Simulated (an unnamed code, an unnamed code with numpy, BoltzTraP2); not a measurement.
# ZnGaAsSe: hole mobility, acoustic against temperature, fitted and tested on a withheld row

System: ZnGaAsSe, 1 Zn, 1 Ga, 1 As and 1 Se in the cell, space group R3m. Cell as run: a = 6.866, b = 6.866, c = 6.866 Å, angles 33.4, 33.4, 33.4°, 4 atoms. From the study “ZnGaAsSe: polar coupling, polarons and model mobilities”.

Method: DFT PBEsol+D3(BJ), scalar-relativistic, plane waves, PAW (unnamed code). Settings shared by all rows: cutoff 420 eV. The relaxation-time mobilities include in-scattering, computed again from the inputs after a first pass without it. The continuum model cannot tell whether a carrier traps itself on a few atoms, as holes do in many halides and oxides. Two models stand side by side: the polaron model dresses the carrier and counts polar modes alone, while the relaxation-time model keeps the bare mass and adds acoustic and impurity scattering, so their mobilities need not agree. Hellwarth's formula also reads low where kT is well under the phonon energy, by about 3kT/2ħω. These are closed-form models on parabolic, isotropic bands, good for trends.

Models at n = N_ionised = 1e16 cm^-3; no intervalley or optical deformation scattering.

Computed values, one withheld:

```tsv
temperature (K)	hole mobility, acoustic (cm²/Vs)
100	14900
150	8090
200	5260
300	2860
400	?
500	1330
700	803
```

What hole mobility, acoustic should the row at temperature = 400 K hold? Fit a suitable law to the other rows.

**Law.** Phonon-limited mobilities often follow a power of the temperature over a limited range, a straight line of ln μ against ln T. Only rows from 200 K up are used. In symbols, ln μ = c0 + c1 ln T, with hole mobility, acoustic in cm²/Vs.

**Fit.** Least squares on 4 rows: the means are 5.94195 for ln T and 7.60195 for ln μ; the sums about the means are Sxx = 0.916402 and Sxy = -1.37469. So c1 = Sxy/Sxx = -1.5001 and c0 = 7.60195 − c1 × 5.94195 = 16.515.

```tsv
temperature (K)	ln T	ln μ	computed	fit	computed − fit
200	5.2983	8.5679	5260	5255.4	4.6
300	5.7038	7.9586	2860	2860.4	-0.4
500	6.2146	7.1929	1330	1329.4	0.6
700	6.5511	6.6884	803	802.5	0.5
```

The exponent is c1 = -1.5, so μ goes as T^-1.5 over this range. This recovers the T^(−3/2) law that the deformation-potential formula has built in.

**Prediction.** At temperature = 400 K, ln T = 5.9915, the fit gives ln μ = 7.5272, so the law predicts 1857.8 cm²/Vs. The computed value is 1860 cm²/Vs, 2.2 above the prediction (0.1 % of it). The row lies between fitted rows, so this is an interpolation.

Measured cost of this study's runs, whether or not they are used above (PBEsol+D3(BJ), ZnGaAsSe, 4 atoms), all on 2 threads of AMD EPYC 9R45 (Zen 5), shared host:

| program | run | k-mesh | cutoff | dense mesh | runs | wall time |
| --- | --- | --- | --- | --- | --- | --- |
| unnamed code | SCF | 6×6×6 | 420 eV | – | 2 | 1.3 to 1.9 s each |
| unnamed code | cell relaxation | 12×12×12 | 420 eV | – | 2 | 29 to 52 s each |
| unnamed code | SCF | 12×12×12 | 420 eV | – | 1 | 13 s |
| unnamed code | SCF, dense-mesh levels and bands, from a saved state | 12×12×12 | 420 eV | 18×18×18 | 1 | 29 s |
| unnamed code | SCF and states at listed k-points, from a saved state | 12×12×12 | 420 eV | – | 1 | 12 s |
| BoltzTraP2 | BoltzTraP2 interpolation and integration | – | – | 18×18×18 | 1 | 4.3 s |
| unnamed code | relaxation of atoms and states at listed k-points | 6×6×6 | 420 eV | – | 6 | 3.4 to 10 s each |
| unnamed code | DFPT phonons | 12×12×12 | 420 eV | – | 1 | 17 min |

[Launcher and loader lines and one remark on files are left out of these logs.]

[Logs are printed without paths, hosts, clocks, repeated set-up lines and the standing remarks that a program may print on its own settings, such as how far it seeks lower states.]

[Hosts, paths, dates, database ids (printed as entryN), source tags and the programs' standing remarks are cut or masked in the printed files.]
